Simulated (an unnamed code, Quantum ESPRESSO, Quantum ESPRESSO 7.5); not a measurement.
# Be(0001), 4 layers against a metal electrode

How does the Fermi level of Be(0001), 4 layers move as charge is added against a counter-electrode?

Program: Quantum ESPRESSO 7.5. Level of theory: plane-wave DFT, PBEsol, GBRV ultrasoft pseudopotentials (geometry by the unnamed code with PAW datasets; geometry under PBE). Results are calculated unless marked as measured.

**What experiment says.**

“Anisotropic work function of elemental crystals” (2019, arxiv:1902.07811) quotes from earlier work for Be (polycrystalline sample, no single face): work function, loosely compared (polycrystalline sample, no single face) 4.98 eV.

### 1. The starting structure

The cell holds 4 atoms: 4 Be. Cell: a = 2.290 Å, b = 2.290 Å, c = 20.383 Å, α = 90.0°, β = 90.0°, γ = 60.0°. It derives from Be. Vacuum lies along c.

### 2. Relaxation with the unnamed code

A relaxation in the unnamed code fixes the structure of this slab for the runs on it.

input.yaml

```yaml
crystal:
  lattice:
    - [2.29, 0.0, 0.0]
    - [1.145, 1.9831981747, 0.0]
    - [0.0, 0.0, 20.382645]
  atoms:
    - { symbol: Be, position: [0.6666666667, 0.6666666667, 0.3679600955] }
    - { symbol: Be, position: [0.0, 0.0, 0.4559866985] }
    - { symbol: Be, position: [0.6666666667, 0.6666666667, 0.5440133015] }
    - { symbol: Be, position: [0.0, 0.0, 0.6320399045] }
kpoints:
  mp_grid: { grid: [12, 12, 1] }
hamiltonian:
  xc: pbe
scf:
  occupations: { method: fermi_dirac, width: 0.1 }
  convergence: { dr2_threshold: 1.0e-08 }
efield:
  axis: 3
  dipole_correction: true
  ramp_position: 0.97
  ramp_width: 0.04
relax:
  f_tol: 0.01
  constraints: [{ sites: [0, 1] }]
output:
  write_potential: true
  write_density: true
  volumetric_format: npy
```

Command:

```
$ dft run input.yaml --threads 2 --pin off --max-ram 4096MiB --backend cpu --events-out ev --progress --plain --runs-dir out
```

Numbers of over 12 decimals in the logs are rounded to 6 here.

Output:

```text
Engine: dft, aarch64-unknown-linux-gnu
Pseudopotentials: kind: paw
Pseudopotential: Be, paw, valence charge 2, recommended cutoff 420 eV (normal), Be.paw
Functional definition: PBE
  parameter kappa = 0.804
  parameter beta = 0.066725
  exchange = pbe_x(kappa = kappa, mu = beta*pi^2/3)
  correlation = pbe_c(beta = beta)
Crystal: 4 atoms, lattice volume = 92.568 Å³
Basis set: ecut = 420 eV, 1809 PW (Γ), exchange–correlation on 32×32×288 points (8 copies of the dense FFT grid, shifted against one another)
Bands: 8, of which v1, the nominal top of the filled ones, is band 4 counted from 1 (3 counted from 0)
Symmetry: 6 space group operations
k-points: 19 of 144 (time reversal used)
Non-local potential: Be, projectors of the file, l = 0: 2, l = 1: 2, l = 2: 1
PAW form: soft (Blöchl's): semilocal exchange-correlation on the pseudo side does not see the compensation charge
PAW one-centre angular grid: Be, 110 points (default); XC on 64 Gauss nodes
Initial density: superposition of atomic densities (neutral atoms: chi_scale 0, normalization atom), corrected by the library's trained network
Initial wavefunctions: pseudopotential atomic-orbital guess
Functional: x = pbe(κ = 0.804, μ = 0.219515), c = pbe(β = 0.066725)
SCF iter   1: F=—  HF=-370.015072 eV  |F-HF|=—  |Δ(HF+E_count)|=         —  Δρ=2.38e-3  dr2=3.20e-2  ethr=1.77e-3  p=-0.000 e·Å  D=-9.42e-5 V/Å  ΔV_dip=0.00 eV  dr2_dipole=3.70e-7  V_vac-E_F(+/−)=5.41/5.40 eV  ⟨swp⟩=9.2  Hψ=1825  notcnv=0
efield: sawtooth ramp at fractional position 0.9700 (set: `efield.ramp_position`, or a place that a band, a saddle search or an elastic batch's reference lends), width 0.0400; the density the first Hamiltonian is built on has a dipole p = -0.000 e·Å; the dipole correction subtracts the counter field D = -9.42e-5 V/Å, which shifts the + side's vacuum level by +0.00 eV against the − side's; the planar-averaged density in the ramp window peaks in size at 8.3e-6 e/Å³
preconditioner: auto → LDOS  [metal: Δε(μ)=0.176 eV  Ē_g=8.110 eV  σ=0.100 eV  W_gap=0.39  n_scr=10 (ndim 8)  ℏωp=10.9 eV  f_vac=0.521  D(μ)=1.66/eV (n_scr^D=10)  β→1.0]
SCF iter   2: F=—  HF=-370.012039 eV  |F-HF|=—  |Δ(HF+E_count)|=   3.03e-3  Δρ=1.36e-3  dr2=6.38e-3  ethr=4.00e-4  p=-0.000 e·Å  D=-8.41e-5 V/Å  ΔV_dip=0.00 eV  dr2_dipole=2.49e-6  V_vac-E_F(+/−)=5.36/5.36 eV  ⟨swp⟩=1.6  Hψ=330  notcnv=0
SCF iter   3: F=—  HF=-370.011543 eV  |F-HF|=—  |Δ(HF+E_count)|=   4.96e-4  Δρ=6.72e-4  dr2=1.76e-3  ethr=7.98e-5  p=0.000 e·Å  D=9.43e-6 V/Å  ΔV_dip=-0.00 eV  dr2_dipole=5.83e-7  V_vac-E_F(+/−)=5.33/5.33 eV  ⟨swp⟩=2.6  Hψ=243  notcnv=0
SCF iter   4: F=—  HF=-370.011191 eV  |F-HF|=—  |Δ(HF+E_count)|=   3.52e-4  Δρ=1.17e-4  dr2=1.58e-5  ethr=2.20e-5  p=0.000 e·Å  D=3.78e-7 V/Å  ΔV_dip=-0.00 eV  dr2_dipole=1.67e-8  V_vac-E_F(+/−)=5.33/5.33 eV  ⟨swp⟩=2.5  Hψ=224  notcnv=0
SCF iter   5: F=—  HF=-370.011205 eV  |F-HF|=—  |Δ(HF+E_count)|=   1.42e-5  Δρ=2.49e-5  dr2=1.72e-6  ethr=1.97e-7  p=-0.000 e·Å  D=-8.78e-7 V/Å  ΔV_dip=0.00 eV  dr2_dipole=1.39e-10  V_vac-E_F(+/−)=5.33/5.33 eV  ⟨swp⟩=2.7  Hψ=283  notcnv=0
SCF iter   6: F=—  HF=-370.011205 eV  |F-HF|=—  |Δ(HF+E_count)|=   4.03e-7  Δρ=3.03e-6  dr2=5.10e-9  ethr=1.25e-10  p=-0.000 e·Å  D=-6.38e-7 V/Å  ΔV_dip=0.00 eV  dr2_dipole=5.28e-11  V_vac-E_F(+/−)=5.33/5.33 eV  ⟨swp⟩=9.8  Hψ=1137  notcnv=0
SCF iter   7: F=-370.011205 eV  HF=-370.011205 eV  |F-HF|=1.22e-9  |Δ(HF+E_count)|=   2.50e-8  Δρ=5.28e-7  dr2=7.23e-10  ethr=6.37e-11  p=0.000 e·Å  D=2.81e-7 V/Å  ΔV_dip=-0.00 eV  dr2_dipole=6.16e-12  V_vac-E_F(+/−)=5.33/5.33 eV  ⟨swp⟩=7.1  Hψ=907  notcnv=0
SCF 1 converged in 7 iterations: F = -370.011205 eV  dr2 = 7.23e-10
  greatest PAW one-centre occupation: 0.366 electrons in one spin orbital (limit 2), on the Be atom at site 2 (counted from 0), in its partial waves of l = 0
relax step   1: F+E_penalty+E_count = -370.01120491 eV  Δ(F+E_penalty+E_count) = +0.000e0 eV  max|allowed force component| = 1.136e-1 eV/Å  Δτ_max = 0.0000 Å  (7 SCF iters, accepted)
Initial density: handed on by an earlier stage of this run
Initial wavefunctions: those handed on with the density
iter 1 solved again at ethr=5.04e-5 eV; its pass at ethr=3.10e-3 eV (dr2=4.03e-3 eV) is discarded
SCF iter   1: F=—  HF=-370.013098 eV  |F-HF|=—  |Δ(HF+E_count)|=         —  Δρ=7.77e-4  dr2=3.64e-3  ethr=5.04e-5  p=0.000 e·Å  D=2.81e-7 V/Å  ΔV_dip=-0.00 eV  dr2_dipole=2.62e-4  V_vac-E_F(+/−)=5.32/5.32 eV  ⟨swp⟩=2.4  Hψ=915  notcnv=0
efield: sawtooth ramp at fractional position 0.9700 (set: `efield.ramp_position`, or a place that a band, a saddle search or an elastic batch's reference lends), width 0.0400; the density the first Hamiltonian is built on has a dipole p = 0.000 e·Å; the dipole correction subtracts the counter field D = 2.81e-7 V/Å, which shifts the + side's vacuum level by -0.00 eV against the − side's; the planar-averaged density in the ramp window peaks in size at 1.6e-7 e/Å³
preconditioner: auto → LDOS  [metal: Δε(μ)=0.149 eV  Ē_g=8.113 eV  σ=0.100 eV  W_gap=0.34  n_scr=10 (ndim 8)  ℏωp=10.9 eV  f_vac=0.507  D(μ)=1.71/eV (n_scr^D=10)  β→1.0]
SCF iter   2: F=—  HF=-370.012627 eV  |F-HF|=—  |Δ(HF+E_count)|=   4.71e-4  Δρ=4.85e-4  dr2=4.81e-4  ethr=4.55e-5  p=-0.000 e·Å  D=-7.87e-4 V/Å  ΔV_dip=0.02 eV  dr2_dipole=1.36e-5  V_vac-E_F(+/−)=5.35/5.33 eV  ⟨swp⟩=2.4  Hψ=224  notcnv=0
SCF iter   3: F=—  HF=-370.012576 eV  |F-HF|=—  |Δ(HF+E_count)|=   5.06e-5  Δρ=1.26e-4  dr2=6.97e-5  ethr=6.02e-6  p=0.000 e·Å  D=1.33e-4 V/Å  ΔV_dip=-0.00 eV  dr2_dipole=3.65e-6  V_vac-E_F(+/−)=5.33/5.33 eV  ⟨swp⟩=2.6  Hψ=244  notcnv=0
SCF iter   4: F=—  HF=-370.012578 eV  |F-HF|=—  |Δ(HF+E_count)|=   1.81e-6  Δρ=4.42e-5  dr2=1.15e-5  ethr=8.71e-7  p=0.000 e·Å  D=2.75e-4 V/Å  ΔV_dip=-0.01 eV  dr2_dipole=2.06e-7  V_vac-E_F(+/−)=5.33/5.33 eV  ⟨swp⟩=1.9  Hψ=202  notcnv=0
SCF iter   5: F=—  HF=-370.012578 eV  |F-HF|=—  |Δ(HF+E_count)|=   4.63e-7  Δρ=1.34e-5  dr2=6.04e-7  ethr=1.43e-7  p=0.000 e·Å  D=2.71e-4 V/Å  ΔV_dip=-0.01 eV  dr2_dipole=2.50e-8  V_vac-E_F(+/−)=5.33/5.33 eV  ⟨swp⟩=1.7  Hψ=189  notcnv=0
SCF iter   6: F=—  HF=-370.012578 eV  |F-HF|=—  |Δ(HF+E_count)|=   2.10e-7  Δρ=2.07e-6  dr2=1.67e-8  ethr=7.56e-9  p=0.000 e·Å  D=2.66e-4 V/Å  ΔV_dip=-0.01 eV  dr2_dipole=6.36e-9  V_vac-E_F(+/−)=5.33/5.33 eV  ⟨swp⟩=2.5  Hψ=230  notcnv=0
SCF iter   7: F=-370.012578 eV  HF=-370.012578 eV  |F-HF|=1.44e-9  |Δ(HF+E_count)|=   1.22e-8  Δρ=4.12e-7  dr2=8.61e-10  ethr=1.25e-10  p=0.000 e·Å  D=2.63e-4 V/Å  ΔV_dip=-0.01 eV  dr2_dipole=1.92e-10  V_vac-E_F(+/−)=5.33/5.33 eV  ⟨swp⟩=9.6  Hψ=901  notcnv=0
SCF 2 converged in 7 iterations: F = -370.012578 eV  dr2 = 8.61e-10
  greatest PAW one-centre occupation: 0.366 electrons in one spin orbital (limit 2), on the Be atom at site 1 (counted from 0), in its partial waves of l = 0
relax step   2: F+E_penalty+E_count = -370.01257776 eV  Δ(F+E_penalty+E_count) = -1.373e-3 eV  max|allowed force component| = 5.437e-2 eV/Å  Δτ_max = 0.0158 Å  (7 SCF iters, accepted)
SCF iter   1: F=—  HF=-370.013777 eV  |F-HF|=—  |Δ(HF+E_count)|=         —  Δρ=8.43e-4  dr2=4.55e-3  ethr=5.88e-4  p=0.000 e·Å  D=2.63e-4 V/Å  ΔV_dip=-0.01 eV  dr2_dipole=3.84e-4  V_vac-E_F(+/−)=5.32/5.32 eV  ⟨swp⟩=2.9  Hψ=624  notcnv=0
efield: sawtooth ramp at fractional position 0.9700 (set: `efield.ramp_position`, or a place that a band, a saddle search or an elastic batch's reference lends), width 0.0400; the density the first Hamiltonian is built on has a dipole p = 0.000 e·Å; the dipole correction subtracts the counter field D = 2.63e-4 V/Å, which shifts the + side's vacuum level by -0.01 eV against the − side's; the planar-averaged density in the ramp window peaks in size at 1.7e-7 e/Å³
preconditioner: auto → LDOS  [metal: Δε(μ)=0.125 eV  Ē_g=8.101 eV  σ=0.100 eV  W_gap=0.29  n_scr=10 (ndim 8)  ℏωp=10.9 eV  f_vac=0.507  D(μ)=1.74/eV (n_scr^D=10)  β→1.0]
SCF iter   2: F=—  HF=-370.013115 eV  |F-HF|=—  |Δ(HF+E_count)|=   6.62e-4  Δρ=5.24e-4  dr2=6.00e-4  ethr=5.68e-5  p=-0.000 e·Å  D=-4.15e-4 V/Å  ΔV_dip=0.01 eV  dr2_dipole=2.46e-7  V_vac-E_F(+/−)=5.34/5.34 eV  ⟨swp⟩=2.4  Hψ=368  notcnv=0
SCF iter   3: F=—  HF=-370.013054 eV  |F-HF|=—  |Δ(HF+E_count)|=   6.14e-5  Δρ=1.37e-4  dr2=7.56e-5  ethr=7.50e-6  p=0.000 e·Å  D=4.77e-4 V/Å  ΔV_dip=-0.01 eV  dr2_dipole=1.37e-8  V_vac-E_F(+/−)=5.32/5.33 eV  ⟨swp⟩=2.4  Hψ=239  notcnv=0
SCF iter   4: F=—  HF=-370.013068 eV  |F-HF|=—  |Δ(HF+E_count)|=   1.46e-5  Δρ=5.40e-5  dr2=1.54e-5  ethr=9.45e-7  p=0.000 e·Å  D=5.78e-4 V/Å  ΔV_dip=-0.01 eV  dr2_dipole=1.32e-8  V_vac-E_F(+/−)=5.32/5.33 eV  ⟨swp⟩=1.8  Hψ=196  notcnv=0
SCF iter   5: F=—  HF=-370.013067 eV  |F-HF|=—  |Δ(HF+E_count)|=   1.28e-6  Δρ=1.44e-5  dr2=5.32e-7  ethr=1.92e-7  p=0.000 e·Å  D=5.64e-4 V/Å  ΔV_dip=-0.01 eV  dr2_dipole=1.67e-8  V_vac-E_F(+/−)=5.32/5.33 eV  ⟨swp⟩=2.1  Hψ=214  notcnv=0
SCF iter   6: F=—  HF=-370.013067 eV  |F-HF|=—  |Δ(HF+E_count)|=   2.72e-7  Δρ=3.51e-6  dr2=1.44e-8  ethr=6.65e-9  p=0.000 e·Å  D=5.79e-4 V/Å  ΔV_dip=-0.01 eV  dr2_dipole=2.53e-9  V_vac-E_F(+/−)=5.32/5.33 eV  ⟨swp⟩=2.3  Hψ=229  notcnv=0
SCF iter   7: F=-370.013067 eV  HF=-370.013067 eV  |F-HF|=2.88e-9  |Δ(HF+E_count)|=   4.04e-8  Δρ=5.88e-7  dr2=9.06e-10  ethr=1.25e-10  p=0.000 e·Å  D=5.73e-4 V/Å  ΔV_dip=-0.01 eV  dr2_dipole=9.22e-11  V_vac-E_F(+/−)=5.32/5.33 eV  ⟨swp⟩=9.3  Hψ=889  notcnv=0
SCF 3 converged in 7 iterations: F = -370.013067 eV  dr2 = 9.06e-10
relax step   3: F+E_penalty+E_count = -370.01306749 eV  Δ(F+E_penalty+E_count) = -4.897e-4 eV  max|allowed force component| = 2.056e-3 eV/Å  Δτ_max = 0.0180 Å  (7 SCF iters, accepted)
NSCF: frozen V_eff on 19 k-points
the band table was solved once a step of the walk had ended and its energy, with any forces and stress, was formed, with the checks that follow a solve (1862 applications of the Hamiltonian). They found nothing against the state; the energy, forces and stress were not computed again (output.eigenvalues in the input reference)
WARN: The input density's exchange-correlation potential varies sharply where the density is thin. Do not read a vacuum level from v_tot or v_xc, or from such a field of the output density. On a cell that repeats whose density bears no net charge and no dipole along the vacuum's axis use v_es (v_loc + v_h of the components); under efield.dipole_correction with no amplitude use v_es + v_field, which holds any external [...]
SCF converged after 7 iterations
Free energy (F): -370.013067 eV
Harris-Foulkes:  -370.013067 eV  (|F-HF|=2.88e-9)
Internal energy: -369.959187 eV  (E = F + TS)
E sigma→0 (E₀):  -369.986127 eV
Entropy (-TS):   -0.053880 eV (-13.470 meV/atom)
Fermi energy:    -0.872638 eV
Dipole field:    D = 0.000554 V/Å  (p = 0.000283 e·Å, saw-weighted, corrected)
Work function:   Φ+ = 5.3227 eV   Φ− = 5.3340 eV
Levels:          The Fermi level and band energies are counted from a zero that moves with the ramp; work functions are not
--- Per-component energies (eV) ---
  E_band       = -36.677555
  E_kinetic    = 77.886140
  E_local      = -1794.777240  (includes V_loc(G=0)·N_el)
  E_nonlocal   = 18.014332
  E_hartree    = 873.714670
  E_xc         = -76.391914
  E_vxc        = -79.625891  (∫ρ·V_xc dr)
  E_paw        = -238.143858  (= ΣΔE_a)
  E_vpaw       = -5.603375  (= ΣTr[D̂ρ^β])
  E_aug_tail   = -0.000003  (compensation charges beyond the density's cutoff)
  E_efield     = 0.000000  (sawtooth field / dipole correction)
  E_vefield    = -0.000940  (∫n·V_field dr)
  E_ewald      = 769.738684
  E_smearing   = -0.053880  (= −TS)
  E_closure    = 0.000000  (closes the sum)
  Σ components = -370.013067   (vs F -370.013067, Δ=0.00e0)
--- Forces (eV/Å), atoms counted from 1 ---
  atom   1  Be    -0.00000000     0.00000000    -0.10695606
  atom   2  Be     0.00000000    -0.00000000     0.10693456
  atom   3  Be    -0.00000000     0.00000000    -0.00203491
  atom   4  Be     0.00000000    -0.00000000     0.00205647
  max |Σ_I F_I| component: 5.72e-8 eV/Å
--- Band table (eV; the first three rows and the last of 19) ---
  k-point 0: bands = ["-10.8233", "-9.4064", "-7.2794", "-3.9826", "-2.8461", "2.8517", "3.8458", "4.8277"]
  k-point 1: bands = ["-10.6258", "-9.2065", "-7.0744", "-3.7796", "-2.5981", "3.0122", "4.0962", "5.0541"]
  k-point 2: bands = ["-10.0331", "-8.6086", "-6.4647", "-3.1852", "-1.8561", "3.4493", "4.8363", "5.7353"]
  k-point 18: bands = ["-1.9634", "-1.2170", "-1.1724", "-0.3187", "-0.0752", "-0.0134", "2.0272", "4.8179"]
--- Relaxed structure (3 steps of the walk, 3 accepted, 0 SCFs on fresh bases) ---
  F+E_penalty+E_count = -370.01306749 eV   max|allowed force component| = 2.056e-3 eV/Å
  atoms:
    - { symbol: Be, position: [0.666667, 0.666667, 0.367960] }
    - { symbol: Be, position: [0.0, 0.0, 0.455987] }
    - { symbol: Be, position: [0.666667, 0.666667, 0.543976] }
    - { symbol: Be, position: [0, 0, 0.633699] }
```

Run time: 3.8 s. Hardware: 2 threads of Arm Neoverse V2, shared host; peak memory 0.32 GiB.

Step by step:

```tsv
step	energy less that of the first step (eV)	largest force component (eV/Å)
1	0.0000	0.1137
2	-0.0014	0.0544
3	-0.0019	0.0021
```

The atoms that moved most (Å):

```tsv
atom	dx	dy	dz	length
Be4	0.000	0.000	0.034	0.034
```

 Held were the atoms numbered 1 and 2; the forces quoted are those on the free ones.

Read from the output:

```
free energy                     : -370.0131 eV
energy at zero smearing         : -369.9861 eV
smearing term TS                : 0.05388 eV
Fermi energy                    : -0.8726 eV
symmetry operations             : 6
work function of the upper face : 5.323 eV
work function of the lower face : 5.334 eV
dipole along the normal         : 2.83e-4 e·Å
```

[end of part 1 of 6]

[Logs are printed without paths, hosts, clocks, repeated set-up lines and the standing remarks that a program may print on its own settings, such as how far it seeks lower states.]

[Hosts, paths, dates, database ids (printed as entryN), source tags and the programs' standing remarks are cut or masked in the printed files.]

[Maps of the electrostatic potential energy from the unnamed code leave out the sawtooth potential of an applied field or a dipole correction, so their vacuum need not be flat; planar profiles and work functions include it.]
